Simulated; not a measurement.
# MnNi3: which magnetic order is lowest

A self-consistent run ends on one state, which hangs on the start. Several orders of MnNi3 are therefore started and their energies compared.

Calculated with an electronic-structure code; PBEsol; plane-wave spin-polarised DFT, collinear, default PAW files, self-consistent single point.

### 1. The structure

Symmetry: Pm-3m, No. 221, cubic system. The conventional cell has a = 3.593 Å, b = 3.593 Å, c = 3.593 Å, α = 90.00°, β = 90.00°, γ = 90.00°. Nearest to Mn lie 12 Ni at 2.54 Å. Nearest to Ni lie 4 Mn at 2.54 Å and 8 Ni at 2.54 Å. Farther neighbours are not listed.

### 2. Order 1, typed as ferro ++++

The first start has every moment pointing the same way.

File input.yaml:

```yaml
crystal:
  lattice:
    - [3.593, 0.0, 0.0]
    - [0.0, 3.593, 0.0]
    - [0.0, 0.0, 3.593]
  atoms:
    - { symbol: Mn, position: [0.0, 0.0, 0.0], spin: 3.5 }
    - { symbol: Ni, position: [0.0, 0.5, 0.5], spin: 1.0 }
    - { symbol: Ni, position: [0.5, 0.0, 0.5], spin: 1.0 }
    - { symbol: Ni, position: [0.5, 0.5, 0.0], spin: 1.0 }
magnetization:
  spin_polarized: true
kpoints:
  mp_grid: { grid: [12, 12, 12] }
hamiltonian:
  xc: pbesol
scf:
  occupations: { method: fermi_dirac, width: 0.1 }
  lower_state_search: "off"
checkpoint:
  write: ground.run
  compress: false
  write_wavefunctions: false
  write_every: 100000
```

On the command line:

```bash
dft run input.yaml --threads 4 --pin off --max-ram 8192MiB --backend cpu --events-out ev --progress --plain --runs-dir out
```

Numbers of over 12 decimals in the logs are rounded to 6 here.

The log of the run:

```text
Engine: dft, aarch64-unknown-linux-gnu
Pseudopotentials: kind: paw
Pseudopotential: Mn, paw, valence charge 15, recommended cutoff 420 eV (normal), Mn.paw
Pseudopotential: Ni, paw, valence charge 18, recommended cutoff 420 eV (normal), Ni.paw
Functional definition: PBEsol
  exchange = pbesol_x
  correlation = pbesol_c
Crystal: 4 atoms, lattice volume = 46.384 Å³
Basis set: ecut = 420 eV, 925 PW (Γ)
Bands: 46, of which v1, the nominal top of the filled ones, is band 35 counted from 1 (34 counted from 0)
Symmetry: 48 space group operations
Space group: Pm-3m (ITA 221), of the structure as read, at distance tolerance 3.6e-5 Å
Magnetic group: BNS 221.92 (UNI 1594), of the structure as read, at distance tolerance 3.6e-5 Å
k-points: 84 of 1728
Non-local potential: Mn, projectors of the file, l = 0: 3, l = 1: 2, l = 2: 3, l = 3: 1
Non-local potential: Ni, projectors of the file, l = 0: 3, l = 1: 2, l = 2: 3, l = 3: 1
PAW form: soft (Blöchl's): semilocal exchange-correlation on the pseudo side does not see the compensation charge
PAW frozen core: Mn, regenerated for the run's functional, and the local potential with it (the file was generated under x = pbe(κ = 0.804, μ = 0.219515), c = pbe(β = 0.066725))
PAW frozen core: Ni, regenerated for the run's functional, and the local potential with it (the file was generated under x = pbe(κ = 0.804, μ = 0.219515), c = pbe(β = 0.066725))
PAW one-centre angular grid: Mn, 590 points (default); XC on 64 Gauss nodes
PAW one-centre angular grid: Ni, 590 points (default); XC on 64 Gauss nodes
Initial density: superposition of atomic densities (chi_scale 0.1, normalization cell)
Starting moments: Σ|m| = 6.5 μB on 4 of 4 sites
Initial wavefunctions: pseudopotential atomic-orbital guess
Functional: x = pbesol(κ = 0.804, μ = 0.123457), c = pbesol(β = 0.046)
SCF iter   1: F=—  HF=-21283.873776 eV  |F-HF|=—  |Δ(HF+E_count)|=         —  Δρ=9.14e-2 (↑7.56e-2 ↓9.14e-2)  dr2=6.66e0  dr2_m=1.59e0  M=4.295 μB ∫|m|=4.424 μB  β_m=0.30  ethr=3.10e-3  ⟨swp⟩=5.0  Hψ=24311  notcnv=0  defer=147
preconditioner: auto → Kerker (q_TF=auto, 2.915 Å⁻¹)  [metal: Δε(μ)=0.001 eV  Ē_g=9.226 eV  σ=0.100 eV  W_gap=0.00  n_scr=18 (ndim 8)  ℏωp=33.2 eV  f_vac=0.000  D(μ)=5.36/eV (n_scr^D=80)]
spin=Collinear: Kerker preconditioning applied to the charge; magnetization (m = ρ↑ − ρ↓) channel mixes plain (no charge-response kernel on spin).
SCF iter   2: F=—  HF=-21284.117034 eV  |F-HF|=—  |Δ(HF+E_count)|=   2.43e-1  Δρ=6.81e-2 (↑5.09e-2 ↓6.81e-2)  dr2=5.24e0  dr2_m=9.50e-2  M=5.354 μB ∫|m|=5.545 μB  β_m=0.30  ethr=3.10e-3  ⟨swp⟩=3.0  Hψ=14513  notcnv=0  defer=443
SCF iter   3: F=—  HF=-21283.827841 eV  |F-HF|=—  |Δ(HF+E_count)|=   2.89e-1  Δρ=3.05e-2 (↑1.50e-2 ↓3.05e-2)  dr2=1.70e-1  dr2_m=1.99e-1  M=4.866 μB ∫|m|=5.100 μB  β_m=0.30  ethr=3.10e-3  ⟨swp⟩=2.9  Hψ=10461  notcnv=0  defer=443
SCF iter   4: F=—  HF=-21283.875475 eV  |F-HF|=—  |Δ(HF+E_count)|=   4.76e-2  Δρ=2.32e-2 (↑1.09e-2 ↓2.32e-2)  dr2=8.66e-2  dr2_m=1.15e-1  M=4.840 μB ∫|m|=5.107 μB  β_m=0.30  ethr=2.47e-4  ⟨swp⟩=2.0  Hψ=10137  notcnv=0  defer=430
SCF iter   5: F=—  HF=-21283.903474 eV  |F-HF|=—  |Δ(HF+E_count)|=   2.80e-2  Δρ=1.33e-2 (↑1.33e-2 ↓6.35e-3)  dr2=4.84e-2  dr2_m=3.38e-2  M=4.904 μB ∫|m|=5.199 μB  β_m=0.30  ethr=1.26e-4  ⟨swp⟩=2.4  Hψ=12291  notcnv=0  defer=430
SCF iter   6: F=—  HF=-21283.917132 eV  |F-HF|=—  |Δ(HF+E_count)|=   1.37e-2  Δρ=9.54e-3 (↑9.54e-3 ↓7.68e-3)  dr2=2.75e-3  dr2_m=3.10e-2  M=4.845 μB ∫|m|=5.162 μB  β_m=0.30  ethr=7.01e-5  ⟨swp⟩=1.1  Hψ=7427  notcnv=0  defer=430
Mixer restart at iter 6: flushing history
spin-set hold released at iteration 6 (site moments contracting): the magnetisation degrees of freedom join the quasi-Newton model from the next iteration; the mixer history was flushed
SCF iter   7: F=—  HF=-21283.926293 eV  |F-HF|=—  |Δ(HF+E_count)|=   9.16e-3  Δρ=8.00e-3 (↑7.17e-3 ↓8.00e-3)  dr2=1.06e-3  dr2_m=2.43e-2  M=4.808 μB ∫|m|=5.140 μB  β_m=0.65  ethr=3.98e-6  ⟨swp⟩=2.2  Hψ=11206  notcnv=0  defer=430
SCF iter   8: F=—  HF=-21283.945442 eV  |F-HF|=—  |Δ(HF+E_count)|=   1.91e-2  Δρ=9.26e-3 (↑9.26e-3 ↓8.78e-3)  dr2=1.22e-1  dr2_m=2.45e-3  M=4.840 μB ∫|m|=5.207 μB  β_m=0.23  ethr=1.53e-6  ⟨swp⟩=2.2  Hψ=14818  notcnv=0  defer=430  recentre
SCF iter   9: F=—  HF=-21283.935381 eV  |F-HF|=—  |Δ(HF+E_count)|=   1.01e-2  Δρ=4.69e-3 (↑4.43e-3 ↓4.69e-3)  dr2=2.77e-4  dr2_m=8.79e-3  M=4.776 μB ∫|m|=5.131 μB  β_m=0.59  ethr=1.53e-6  ⟨swp⟩=2.1  Hψ=14846  notcnv=0  defer=430
SCF iter  10: F=—  HF=-21283.939358 eV  |F-HF|=—  |Δ(HF+E_count)|=   3.98e-3  Δρ=5.50e-4 (↑2.17e-4 ↓5.50e-4)  dr2=1.12e-4  dr2_m=5.02e-5  M=4.721 μB ∫|m|=5.100 μB  β_m=0.75  ethr=4.01e-7  ⟨swp⟩=2.1  Hψ=13524  notcnv=0  defer=435
SCF iter  11: F=—  HF=-21283.939384 eV  |F-HF|=—  |Δ(HF+E_count)|=   2.67e-5  Δρ=2.65e-4 (↑8.81e-5 ↓2.65e-4)  dr2=2.03e-5  dr2_m=1.06e-5  M=4.720 μB ∫|m|=5.097 μB  β_m=0.88  ethr=1.62e-7  ⟨swp⟩=1.0  Hψ=7491  notcnv=0  defer=437
SCF iter  12: F=—  HF=-21283.939392 eV  |F-HF|=—  |Δ(HF+E_count)|=   7.67e-6  Δρ=2.21e-4 (↑2.21e-4 ↓1.31e-4)  dr2=2.53e-5  dr2_m=3.02e-6  M=4.719 μB ∫|m|=5.094 μB  β_m=0.76  ethr=2.94e-8  ⟨swp⟩=2.4  Hψ=11939  notcnv=0  defer=437
SCF iter  13: F=—  HF=-21283.939388 eV  |F-HF|=—  |Δ(HF+E_count)|=   4.35e-6  Δρ=7.02e-5 (↑7.02e-5 ↓3.61e-5)  dr2=5.13e-7  dr2_m=1.16e-6  M=4.719 μB ∫|m|=5.094 μB  β_m=0.88  ethr=2.94e-8  ⟨swp⟩=2.0  Hψ=10060  notcnv=0  defer=437
SCF iter  14: F=—  HF=-21283.939388 eV  |F-HF|=—  |Δ(HF+E_count)|=   5.60e-7  Δρ=6.04e-5 (↑6.04e-5 ↓5.12e-5)  dr2=3.42e-6  dr2_m=5.34e-7  M=4.718 μB ∫|m|=5.092 μB  β_m=0.88  ethr=7.43e-10  ⟨swp⟩=2.0  Hψ=12651  notcnv=0  defer=437
iter 15 met the thresholds in force, and the SCF goes on: an eigenvalue changes by 0.83 meV, over its tolerance of 0.50 meV (output.eigenvalues, Limitations)
SCF iter  15: F=-21283.939388 eV  HF=-21283.939388 eV  |F-HF|=4.37e-8  |Δ(HF+E_count)|=   2.34e-7  Δρ=8.01e-6 (↑4.78e-6 ↓8.01e-6)  dr2=4.67e-8  dr2_m=2.18e-9  M=4.718 μB ∫|m|=5.092 μB  β_m=0.93  ethr=1.45e-10  ⟨swp⟩=2.0  Hψ=21252  notcnv=0
SCF iter  16: F=-21283.939388 eV  HF=-21283.939388 eV  |F-HF|=1.56e-9  |Δ(HF+E_count)|=   2.93e-9  Δρ=1.00e-6 (↑1.00e-6 ↓9.21e-7)  dr2=1.65e-9  dr2_m=3.16e-11  M=4.718 μB ∫|m|=5.092 μB  ethr=6.76e-11  ⟨swp⟩=1.1  Hψ=15850  notcnv=0
SCF 1 converged in 16 iterations: F = -21283.939388 eV  dr2 = 1.65e-9
  greatest PAW one-centre occupation: 1.001 electrons in one spin orbital (limit 2), on the Mn atom at site 0 (counted from 0), in its partial waves of l = 1
SCF converged after 16 iterations
an eigenvalue changed by more than its tolerance at an iteration that met the thresholds in force, so the SCF went on 1 time: the last check found none over its tolerance
Magnetization: 4.7179 μB (36.8589 up, 32.1411 down)
Absolute magnetization: 5.0939 μB (∫|ρ↑−ρ↓|, with the PAW one-centre terms)
Spin contamination: 0.1707 ħ² per cell (⟨S²⟩ above its minimum at these occupations)
Per-site moments (μB) at R_I (Å): [(3.161940, 1.048012), (0.522133, 1.048012), (0.522133, 1.048012), (0.522133, 1.048012)]
Free energy (F): -21283.939388 eV
Harris-Foulkes:  -21283.939388 eV  (|F-HF|=1.56e-9)
Internal energy: -21283.790902 eV  (E = F + TS)
E sigma→0 (E₀):  -21283.865145 eV
Entropy (-TS):   -0.148486 eV (-37.122 meV/atom)
Fermi energy:    17.080099 eV
--- Per-component energies (eV) ---
  E_band       = -1099.230991
  E_kinetic    = 1149.267776
  E_local      = -12339.743579  (includes V_loc(G=0)·N_el)
  E_nonlocal   = 2153.910009
  E_hartree    = 5138.626132
  E_xc         = -365.231041
  E_vxc        = -471.636118  (∫ρ·V_xc dr)
  E_paw        = -6055.626541  (= ΣΔE_a)
  E_vpaw       = -1868.281881  (= ΣTr[D̂ρ^β])
  E_aug_tail   = 0.001318  (compensation charges beyond the density's cutoff)
  E_ewald      = -10965.756493
  E_core_change = 0.761517  (= ΣΔE_core)
  E_smearing   = -0.148486  (= −TS)
  E_closure    = -0.000000  (closes the sum)
  Σ components = -21283.939388   (vs F -21283.939388, Δ=0.00e0)
```

Run time: 10 s. Hardware: 4 threads of Arm Neoverse V2, shared host; peak memory 0.52 GiB; 37 s of CPU time.

Site moment by atom:

| atom | site moment (μB) |
| --- | --- |
| Mn1 | 3.16 |
| Ni2 | 0.52 |
| Ni3 | 0.52 |
| Ni4 | 0.52 |

The run ends ferromagnetic, with moments up to 3.16 μB.

### 3. Run 2 (ferri +−−−)

Opposed moments come next; the k mesh has the same density, so that energies compare.

input.yaml, the sections that differ from step 2:

```yaml
crystal:
  lattice:
    - [3.593, 0.0, 0.0]
    - [0.0, 3.593, 0.0]
    - [0.0, 0.0, 3.593]
  atoms:
    - { symbol: Mn, position: [0.0, 0.0, 0.0], spin: 3.5 }
    - { symbol: Ni, position: [0.0, 0.5, 0.5], spin: -1.0 }
    - { symbol: Ni, position: [0.5, 0.0, 0.5], spin: -1.0 }
    - { symbol: Ni, position: [0.5, 0.5, 0.0], spin: -1.0 }
output:
  write_density: true
  write_potential: true
  elf: true
  volumetric_format: npy
# magnetization, kpoints, hamiltonian, scf, checkpoint: as in step 2
```

The log of the run:

```text
[...]
Crystal: 4 atoms, lattice volume = 46.384 Å³
Basis set: ecut = 420 eV, 925 PW (Γ)
Bands: 46, of which v1, the nominal top of the filled ones, is band 35 counted from 1 (34 counted from 0)
Symmetry: 48 space group operations
[...]
k-points: 84 of 1728
[...]
Starting moments: Σ|m| = 6.5 μB on 4 of 4 sites
[...]
SCF iter   1: F=—  HF=-21283.700762 eV  |F-HF|=—  |Δ(HF+E_count)|=         —  Δρ=1.51e-1 (↑1.51e-1 ↓6.83e-2)  dr2=9.25e0  dr2_m=3.93e0  M=2.978 μB ∫|m|=3.914 μB  β_m=0.30  ethr=3.10e-3  ⟨swp⟩=4.7  Hψ=24318  notcnv=0  defer=237
[...]
SCF iter  21: F=-21283.939388 eV  HF=-21283.939388 eV  |F-HF|=6.25e-8  |Δ(HF+E_count)|=   5.18e-8  Δρ=6.63e-6 (↑6.63e-6 ↓5.95e-6)  dr2=6.71e-8  dr2_m=2.91e-9  M=4.718 μB ∫|m|=5.092 μB  ethr=1.45e-10  ⟨swp⟩=7.3  Hψ=27091  notcnv=0
SCF 1 converged in 21 iterations: F = -21283.939388 eV  dr2 = 6.71e-8
[...]
SCF converged after 21 iterations
Magnetization: 4.7178 μB (36.8589 up, 32.1411 down)
Absolute magnetization: 5.0938 μB (∫|ρ↑−ρ↓|, with the PAW one-centre terms)
[...]
Per-site moments (μB) at R_I (Å): [(3.161930, 1.048012), (0.522089, 1.048012), (0.522089, 1.048012), (0.522089, 1.048012)]
Free energy (F): -21283.939388 eV
[...]
Internal energy: -21283.790895 eV  (E = F + TS)
E sigma→0 (E₀):  -21283.865141 eV
Entropy (-TS):   -0.148493 eV (-37.123 meV/atom)
Fermi energy:    17.080113 eV
[...]
--- Band table (eV; the first three rows and the last of 168) ---
  k-point 0 ↑: bands = [... 31 lower, 16.7030, 16.8645, 16.8645, 17.1935, 17.1935, 17.1935, 19.4366, 19.4366, ... 7 higher]
  k-point 1 ↑: bands = [... 31 lower, 16.7031, 16.8239, 16.8389, 17.0477, 17.0477, 17.1932, 18.9937, 19.7417, ... 7 higher]
  k-point 2 ↑: bands = [... 31 lower, 16.7033, 16.7050, 16.7710, 16.8142, 16.8142, 17.1925, 18.0026, 20.4559, ... 7 higher]
  k-point 83 ↓: bands = [... 31 lower, 17.0081, 17.2774, 17.2774, 17.2774, 18.6360, 18.6360, 18.6360, 19.3405, ... 7 higher]
```

The job ended after 13 s (4 threads; peak memory 0.53 GiB; 51 s of CPU time).

Site moment by atom:

| atom | site moment (μB) |
| --- | --- |
| Mn1 | 3.16 |
| Ni2 | 0.52 |
| Ni3 | 0.52 |
| Ni4 | 0.52 |

The run ends ferromagnetic, with moments up to 3.16 μB; some typed moments turned over.

Spin density in the ac plane at fractional y = 0.000, with atoms of Mn and Ni within 0.2 Å of it.

Ten even steps from '_' (0.0 e/Å³) to '@' (6.1 e/Å³), each cell a mean:
```
##==..__________________::++
::..______________________::
____________________________
____________________________
____________________________
______________..____________
____________::--..__________
____________..::____________
____________________________
____________________________
____________________________
::..______________________..
**==..__________________..==
@@**::__________________::##
```
Columns run along a (3.6 Å), rows up along c (3.6 Å). Atoms in or near the plane, at fractional coordinates: Mn at (0.00, 0.00), Ni at (0.50, 0.50).

Valence density in the ac plane at fractional y = 0.000, with atoms of Mn and Ni within 0.2 Å of it. It is the smooth field of the valence electrons, not physical close to the nuclei.

Values in e/Å³, 14 rows by 14 columns, each cell a mean:
```
19 13  5  1  0  0  0  0  0  0  0  2  6 14
 8  5  2  1  0  0  0  0  0  0  0  1  3  6
 2  1  1  0  0  0  0  0  0  0  0  0  1  2
 0  0  0  0  0  1  1  1  1  1  0  0  0  0
 0  0  0  0  1  2  5  7  5  2  1  0  0  0
 0  0  0  0  1  6 19 28 16  5  1  0  0  0
 0  0  0  0  2 10 34 53 28  7  1  0  0  0
 0  0  0  0  2  7 22 34 19  5  1  0  0  0
 0  0  0  0  1  3  7 10  6  2  1  0  0  0
 0  0  0  0  0  1  2  2  1  1  0  0  0  0
 1  1  1  0  0  0  0  0  0  0  0  0  1  1
 6  4  2  1  0  0  0  0  0  0  0  1  2  5
17 11  4  1  0  0  0  0  0  0  0  1  5 13
26 17  6  1  0  0  0  0  0  0  0  2  8 19
```
Columns run along a (3.6 Å), rows up along c (3.6 Å). Atoms in or near the plane, at fractional coordinates: Mn at (0.00, 0.00), Ni at (0.50, 0.50).

ELF in the ac plane at fractional y = 0.000, with atoms of Mn and Ni within 0.2 Å of it. It is the smooth field of the valence electrons, not physical close to the nuclei.

Values, 14 rows by 14 columns, each cell a mean:
```
0.84 0.75 0.53 0.24 0.16 0.23 0.28 0.29 0.28 0.22 0.16 0.30 0.58 0.78
0.64 0.55 0.36 0.19 0.20 0.26 0.26 0.25 0.26 0.25 0.18 0.22 0.40 0.58
0.34 0.29 0.20 0.19 0.24 0.23 0.20 0.19 0.21 0.24 0.23 0.18 0.22 0.30
0.16 0.16 0.19 0.24 0.23 0.21 0.21 0.22 0.21 0.21 0.23 0.23 0.18 0.16
0.20 0.23 0.26 0.23 0.21 0.26 0.32 0.35 0.31 0.25 0.21 0.24 0.25 0.22
0.27 0.28 0.25 0.20 0.23 0.33 0.47 0.54 0.44 0.31 0.21 0.21 0.26 0.28
0.29 0.29 0.24 0.18 0.24 0.38 0.58 0.69 0.54 0.35 0.22 0.19 0.25 0.29
0.28 0.28 0.25 0.19 0.23 0.35 0.50 0.58 0.47 0.32 0.21 0.20 0.26 0.28
0.22 0.24 0.26 0.22 0.21 0.27 0.35 0.38 0.33 0.26 0.21 0.23 0.26 0.23
0.15 0.17 0.21 0.24 0.22 0.21 0.23 0.24 0.23 0.21 0.23 0.24 0.20 0.16
0.27 0.23 0.18 0.20 0.24 0.22 0.19 0.18 0.20 0.23 0.24 0.19 0.19 0.24
0.59 0.50 0.32 0.18 0.21 0.26 0.25 0.24 0.25 0.26 0.19 0.20 0.36 0.53
0.81 0.72 0.50 0.23 0.17 0.24 0.28 0.29 0.28 0.23 0.16 0.29 0.55 0.75
0.89 0.81 0.59 0.27 0.15 0.22 0.28 0.29 0.27 0.20 0.16 0.34 0.64 0.84
```
Columns run along a (3.6 Å), rows up along c (3.6 Å). Atoms in or near the plane, at fractional coordinates: Mn at (0.00, 0.00), Ni at (0.50, 0.50).

### 4. Order 3, typed as antiferro q=(0,0,1/2) +−+−+−−+

Wavevectors q are in fractions of the reciprocal vectors of the first cell as typed.

The cell is doubled to 8 atoms to hold this order.

input.yaml, the sections that differ from step 3:

```yaml
crystal:
  lattice:
    - [3.593, 0.0, 0.0]
    - [0.0, 3.593, 0.0]
    - [0.0, 0.0, 7.186]
  atoms:
    - { symbol: Mn, position: [0.0, 0.0, 0.0], spin: 3.5 }
    - { symbol: Mn, position: [0.0, 0.0, 0.5], spin: -3.5 }
    - { symbol: Ni, position: [0.0, 0.5, 0.25], spin: 1.0 }
    - { symbol: Ni, position: [0.0, 0.5, 0.75], spin: -1.0 }
    - { symbol: Ni, position: [0.5, 0.0, 0.25], spin: 1.0 }
    - { symbol: Ni, position: [0.5, 0.0, 0.75], spin: -1.0 }
    - { symbol: Ni, position: [0.5, 0.5, 0.0], spin: -1.0 }
    - { symbol: Ni, position: [0.5, 0.5, 0.5], spin: 1.0 }
kpoints:
  mp_grid: { grid: [12, 12, 6] }
# magnetization, hamiltonian, scf, checkpoint: as in step 3
# output: removed
```

The log of the run:

```text
[...]
Crystal: 8 atoms, lattice volume = 92.769 Å³
Basis set: ecut = 420 eV, 1809 PW (Γ)
Bands: 91, of which v1, the nominal top of the filled ones, is band 69 counted from 1 (68 counted from 0)
Symmetry: 8 space group operations
[...]
k-points: 112 of 864 (time reversal used)
[...]
Starting moments: Σ|m| = 13 μB on 8 of 8 sites
[...]
Per-site moments (μB) at R_I (Å): [(3.172251, 1.048012), (-3.172251, 1.048012), (3.2927907607127913e-6, 1.048012), (-3.2927907607073826e-6, 1.048012), (3.292790760776603e-6, 1.048012), (-3.2927907607711934e-6, 1.048012), (0.174354, 1.048012), (-0.174354, 1.048012)]
Free energy (F): -42567.592298 eV
[...]
Internal energy: -42567.184078 eV  (E = F + TS)
E sigma→0 (E₀):  -42567.388188 eV
Entropy (-TS):   -0.408221 eV (-51.028 meV/atom)
Fermi energy:    17.109973 eV
[...]
[key lines of the parts left out:]
SCF converged after 22 iterations
Magnetization: 0.0000 μB (69.0000 up, 69.0000 down)
```

The job ended after 56 s (4 threads; peak memory 1.2 GiB).

(Part 1 of 2 ends here.)

[Logs and program files are shortened in this print: banners, set-up blocks, solver, clock and traceback lines can be left out without a mark of their own.]

[Logs are printed without paths, hosts, clocks, repeated set-up lines and the standing remarks that a program may print on its own settings, such as how far it seeks lower states.]

[Hosts, paths, dates, database ids (printed as entryN), source tags and the programs' standing remarks are cut or masked in the printed files.]

[Where a cell is said to come from a database of computed structures, the database is the Materials Project.]
